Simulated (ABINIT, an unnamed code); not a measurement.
# Quasiparticle gap of Ca2Ge (Fm-3m) in ABINIT, part 2 of 2

How does a plane-wave GW calculation on Ca2Ge (Fm-3m) run from the first input to the gap?

ABINIT 10.8.3.22 (patched build); LDA and many-body steps on it, plane waves. Known limits of the many-body steps: not at the basis limit; exchange with frozen shells missing; mesh may overstate the screening; no spin-orbit coupling; coarse k mesh.

So far. Step 2 (Ground state): The gap is direct, at (0.500, 0.500, 0.000). Step 3 (Empty states on the mesh, 2×2×2 mesh, 183 bands): On this mesh the gap is 0.548 eV.

### Step 4. Screening, 2×2×2 mesh, 167 bands, screening to 176.9 eV

The RPA dielectric matrix is built and inverted for each q.

This step: RPA screening on LDA, plane waves, norm-conserving pseudopotentials.

run.abi

```
acell 3*1.0 Angstrom
rprim 
  -0.000000000000 3.593705330000 3.593705330000
  3.593705330000 -0.000000000000 3.593705330000
  3.593705330000 3.593705330000 -0.000000000000
ntypat 2
znucl 20 32
natom 3
typat 1 1 2
xred 
  0.750000000000 0.750000000000 0.750000000000
  0.250000000000 0.250000000000 0.250000000000
  0.000000000000 0.000000000000 0.000000000000
pp_dirpath "pseudos"
pseudos "Ca.upf, Ge.upf"
ecut 35
ngkpt 2 2 2
nshiftk 1
shiftk 0 0 0
kptopt 1
chksymbreak 0
istwfk *1
occopt 1
irdwfk 1
optdriver 3
nband 167
ecuteps 6.5
inclvkb 2
awtr 1
symchi 1
indata_prefix "in"
outdata_prefix "out"
tmpdata_prefix "tmp"
```

The run is started by

```bash
abinit run.abi > log
```

Numbers of over 12 decimals in the logs are rounded to 6 here.

Log:

```text
.Version 10.8.3.22 of ABINIT. v10.8.2 released Aug 2026.

 Symmetries : space group Fm -3 m (#225); Bravais cF (face-center cubic)
[... echo of the input left out ...]
== DATASET  1 ==================================================================
-   mpi_nproc: 1, omp_nthreads: -1 (-1 if OMP is not activated)

--- !DatasetInfo
iteration_state: {dtset: 1, }
dimensions: {natom: 3, nkpt: 3, mband: 167, nsppol: 1, nspinor: 1, nspden: 1, mpw: 6230, }
cutoff_energies: {ecut:  35.0, pawecutdg:  -1.0, }
electrons: {nelect:   3.40000000E+01, charge:   0.00000000E+00, occopt:   1.00000000E+00, tsmear:   1.00000000E-02, }

 SCREENING: Calculation of the susceptibility and dielectric matrices

 Based on a program developped by R.W. Godby, V. Olevano, G. Onida, and L. Reining.
 Incorporated in ABINIT by V. Olevano, G.-M. Rignanese, and M. Torrent.
.Using double precision arithmetic ; gwpc =  8

[... cell and pseudopotentials left out ...]
--------------------------------------------------------------------------------

 ==== K-mesh for the wavefunctions ====
 Number of points in the irreducible wedge :     3
[... list of points left out ...]
 Together with 48 symmetry operations and time-reversal symmetry
 yields     8 points in the full Brillouin Zone.

 ==== Q-mesh for the screening function ====
 Number of points in the irreducible wedge :     3
[... list of points left out ...]
 Together with 48 symmetry operations and time-reversal symmetry
 yields     8 points in the full Brillouin Zone.

 setmesh: FFT mesh size selected  =    40x   40x   40
          total number of points  =        64000

 vcoul_init : cutoff-mode = AUXILIARY_FUNCTION
 q-points for optical limit:   1
     1)      0.000010    0.000020    0.000030

- screening: taking advantage of time-reversal symmetry
- Maximum band index for partially occupied states nbvw = 17
- Remaining bands to be divided among processors   nbcw = 150
- Number of bands treated by each node ~150

 Number of electrons calculated from density =   34.0000; Expected =   34.0000
 average of density, n =  0.054278
 r_s =    1.6384
 omega_plasma =   22.4734 [eV]

 calculating chi0 at frequencies [eV] :
  1    0.000000E+00    0.000000E+00
  2    0.000000E+00    2.247336E+01

--------------------------------------------------------------------------------
  q-point number  1        q = ( 0.000000, 0.000000, 0.000000) [r.l.u.]
--------------------------------------------------------------------------------
[... chi0 elements left out ...]
 For q-point:  0.000010 0.000020 0.000030
  dielectric constant =  63.4150
  dielectric constant without local fields =  83.8234

  Average fulfillment of the sum rule on Im[epsilon] for q-point    1 :     62.12  [%]
[... wings left out ...]
  q-point number  2        q = ( 0.500000, 0.000000, 0.000000) [r.l.u.]
--------------------------------------------------------------------------------
[... chi0 elements left out ...]
  Average fulfillment of the sum rule on Im[epsilon] for q-point    2 :     66.06  [%]

 [... 1 further q-points ...]
```

Numbers from this step:

| Item | Value |
| --- | --- |
| ε∞ with local fields, on this mesh, along the program's q direction | 63.41 |
| the same without local fields | 83.82 |
| plasma frequency | 22.47 eV |
| plane waves in the screening matrix | 531 |

Local fields lower ε∞ by 24 %. On a Γ-centred mesh this coarse the value itself is usually too large, while a short band sum pulls it down.

### Step 5. Self-energy, 2×2×2 mesh, 167 bands, screening to 176.9 eV

The self-energy is evaluated for the states that the input lists, and the levels follow from it, in one-shot runs by the linearised quasiparticle equation.

This step: G0W0 on LDA, plane waves, norm-conserving pseudopotentials.

run.abi, as its differences from that of step 4:

```diff
@@ -24,8 +24,17 @@
 irdwfk 1
-optdriver 3
+optdriver 4
 nband 167
+gwcalctyp 0
+ecutsigx 35
+symsigma 1
+nkptgw 2
+kptgw 
+  0.5000000000 0.5000000000 0.0000000000
+  0.0000000000 0.0000000000 0.0000000000
+bdgw 
+  16 19
+  15 20
 ecuteps 6.5
-inclvkb 2
-awtr 1
-symchi 1
+irdscr 1
+ppmodel 1
 indata_prefix "in"
```

The run is started by

```bash
abinit run.abi > log
```

Log:

```text
.Version 10.8.3.22 of ABINIT. v10.8.2 released Aug 2026.

 Symmetries : space group Fm -3 m (#225); Bravais cF (face-center cubic)
[... echo of the input left out ...]
== DATASET  1 ==================================================================
-   mpi_nproc: 1, omp_nthreads: -1 (-1 if OMP is not activated)

--- !DatasetInfo
iteration_state: {dtset: 1, }
dimensions: {natom: 3, nkpt: 3, mband: 167, nsppol: 1, nspinor: 1, nspden: 1, mpw: 6230, }
cutoff_energies: {ecut:  35.0, pawecutdg:  -1.0, }
electrons: {nelect:   3.40000000E+01, charge:   0.00000000E+00, occopt:   1.00000000E+00, tsmear:   1.00000000E-02, }

 SIGMA: Calculation of the GW corrections

 Based on a program developped by R.W. Godby, V. Olevano, G. Onida, and L. Reining.
 Incorporated in ABINIT by V. Olevano, G.-M. Rignanese, and M. Torrent.
.Using double precision arithmetic ; gwpc =  8

[... cell and pseudopotentials left out ...]
--------------------------------------------------------------------------------

 ==== K-mesh for the wavefunctions ====
 Number of points in the irreducible wedge :     3
[... list of points left out ...]
 Together with 48 symmetry operations and time-reversal symmetry
 yields     8 points in the full Brillouin Zone.

 ==== Q-mesh for screening function ====
 Number of points in the irreducible wedge :     3
[... list of points left out ...]
 Together with 48 symmetry operations and time-reversal symmetry
 yields     8 points in the full Brillouin Zone.

 vcoul_init : cutoff-mode = AUXILIARY_FUNCTION
 q-points for optical limit:   1
     1)      0.000010    0.000020    0.000030
 setmesh: FFT mesh size selected  =    54x   54x   54
          total number of points  =       157464

 Number of electrons calculated from density =   34.0000; Expected =   34.0000
 average of density, n =  0.054278
 r_s =    1.6384
 omega_plasma =   22.4734 [eV]

 === KS Band Gaps ===
  >>>> For spin  1
   Minimum direct gap =   0.5482 [eV], located at k-point      :   0.5000  0.5000  0.0000
   Fundamental gap    =   0.5482 [eV], Top of valence bands at :   0.5000  0.5000  0.0000
                                       Bottom of conduction at :   0.5000  0.5000  0.0000
 SIGMA fundamental parameters:
 PLASMON POLE MODEL  1
 number of plane-waves for SigmaX                 6183
 number of plane-waves for SigmaC and W            531
 number of plane-waves for wavefunctions          6183
 number of bands                                   167
 number of independent spin polarizations            1
 number of spinorial components                      1
 number of k-points in IBZ                           3
 number of q-points in IBZ                           3
 number of symmetry operations                      48
 number of k-points in BZ                            8
 number of q-points in BZ                            8
 number of frequencies for dSigma/dE                 9
 frequency step for dSigma/dE [eV]                0.25
 number of omega for Sigma on real axis              0
 max omega for Sigma on real axis  [eV]           0.00
 zcut for avoiding poles [eV]                     0.10

 EPSILON^-1 parameters (SCR file):
 dimension of the eps^-1 matrix on file            531
 dimension of the eps^-1 matrix used               531
 number of plane-waves for wavefunctions          6183
 number of bands                                   167
 number of q-points in IBZ                           3
 number of frequencies                               2
 number of real frequencies                          1
 number of imag frequencies                          1

 matrix elements of self-energy operator (all in [eV])

 Perturbative Calculation

--- !SelfEnergy_ee
iteration_state: {dtset: 1, }
kpoint     : [   0.500,    0.500,    0.000, ]
spin       : 1
KS_gap     :    0.548
QP_gap     :    1.297
Delta_QP_KS:    0.749
data: !SigmaeeData |
     Band     E0 <VxcDFT>   SigX SigC(E0)      Z dSigC/dE  Sig(E)    E-E0       E
       16   3.440 -10.703 -12.366   1.197   0.768  -0.302 -11.061  -0.358   3.082
       17   3.440 -10.703 -12.366   1.197   0.768  -0.302 -11.061  -0.358   3.082
       18   3.988  -8.170  -3.892  -3.778   0.783  -0.277  -7.778   0.391   4.379
       19   5.084 -10.729  -5.225  -4.382   0.771  -0.296  -9.864   0.865   5.949

--- !SelfEnergy_ee
iteration_state: {dtset: 1, }
kpoint     : [   0.000,    0.000,    0.000, ]
spin       : 1
KS_gap     :    1.561
QP_gap     :    1.929
Delta_QP_KS:    0.367
data: !SigmaeeData |
     Band     E0 <VxcDFT>   SigX SigC(E0)      Z dSigC/dE  Sig(E)    E-E0       E
       15   3.044 -10.949 -11.991   0.965   0.766  -0.306 -11.008  -0.060   2.985
       16   3.044 -10.949 -11.991   0.965   0.766  -0.306 -11.008  -0.060   2.985
       17   3.044 -10.949 -11.991   0.965   0.766  -0.306 -11.008  -0.060   2.985
       18   4.606  -9.138  -4.890  -3.854   0.782  -0.279  -8.830   0.308   4.914
       19   5.251 -11.827  -5.754  -4.592   0.766  -0.305 -10.692   1.135   6.386
       20   5.251 -11.827  -5.754  -4.592   0.766  -0.305 -10.692   1.135   6.386

== END DATASET(S) ==============================================================
================================================================================

 -outvars: echo values of variables after computation  --------
           etotal      0.0000000000E+00
            nband         167
             nkpt           3
          spgroup         225
 [... the other variables as echoed above ...]

 Calculation completed.
```

This step gave:

| Item | Value |
| --- | --- |
| G0W0 gap on the points computed | 1.297 eV |
| starting gap on the mesh | 0.5483 eV |
| k of the valence top | 0.5, 0.5, 0 |
| k of the conduction bottom | 0.5, 0.5, 0 |
| Z at the valence top | 0.768 |
| Z at the conduction bottom | 0.783 |
| least direct G0W0 gap on the computed points | 1.297 eV |

The gap on the mesh goes from 0.55 eV to 1.30 eV, a correction of +0.75 eV.

Limits: finite bands, cutoff and mesh; exchange with frozen shells missing; no spin-orbit coupling; coarse k mesh. v1 is the top filled band, c1 the lowest empty one. Levels before and after the correction, in eV, zero at the valence-band top of each column:

|  | conduction bottom | valence top |
| --- | --- | --- |
| Kohn-Sham | 0.55 | 0.00 |
| G0W0 | 1.30 | 0.00 |

|  | level | energy (eV) |
| --- | --- | --- |
| Kohn-Sham | (0.5 0.5 0) v2-v1 | 0.000 |
| Kohn-Sham | (0.5 0.5 0) c1 | 0.548 |
| Kohn-Sham | (0.5 0.5 0) c2 | 1.644 |
| G0W0 | (0.5 0.5 0) v2-v1 | 0.000 |
| G0W0 | (0.5 0.5 0) c1 | 1.297 |
| G0W0 | (0.5 0.5 0) c2 | 2.867 |

### Step 7. Summary of results

- LDA gap: 0.55 eV, direct
- G0W0 gap on the mesh: 1.30 eV
- GW settings: 2×2×2 mesh, 167 bands, screening to 176.9 eV, Godby-Needs plasmon pole
- known limits: not at the basis limit; exchange with frozen shells missing; mesh may overstate the screening; no spin-orbit coupling; coarse k mesh

G0W0 moves the gap on the mesh from 0.55 eV to 1.30 eV (+0.75 eV), with Z of 0.77 and 0.78 at the edges. Local fields lower the RPA ε∞ on this mesh from 83.82 to 63.41; a Γ-centred mesh this coarse tends to raise both, most where the direct gap is narrow, while a short band sum lowers them. Only 2 of the mesh's irreducible points were corrected, so a valley elsewhere could overtake. Bands and cutoff are finite, so the gap is not at the basis limit. The miss can reach some tenths of an eV and take either sign; the mesh is an error of its own. In the G0W0 run levels were corrected at 2 k points alone, so a gap called «on the mesh» is the least over those, and an edge elsewhere would be missed. The 2×2×2 mesh is coarse for this cell, which bears on the long-range parts of exchange and screening. The norm-conserving file of at least one element keeps a d shell over frozen s and p shells of the same row. Exchange with those shells is missing from the self-energy, an error of 0.3 to 0.9 eV in cases checked, whose sign depends on which edge lies on those atoms. The RPA ε∞ on this mesh reaches over 25; with a narrow direct gap a coarse mesh can overstate it, and the correction is then too small. The many-body steps are scalar-relativistic: spin-orbit coupling is not in them.

[Paths, hosts, dates, memory and timing lines, banners, echoed tables and standing remarks are left out of the program output.]

[Logs are printed without paths, hosts, clocks, repeated set-up lines and the standing remarks that a program may print on its own settings, such as how far it seeks lower states.]

[Runs of the session that timed out or met a known fault of the program may be left out.]

[Hosts, paths, dates, database ids (printed as entryN), source tags and the programs' standing remarks are cut or masked in the printed files.]

[G0W0 gaps are taken among the corrected bands and points alone; a level outside them can change the order at an edge.]

[Where the unnamed code stands beside ABINIT at settings called matched, ABINIT's density can come from a denser mesh and the files from another edition; pairs whose starting gaps differed by over 0.03 eV were left out, so agreement reads better than it is.]
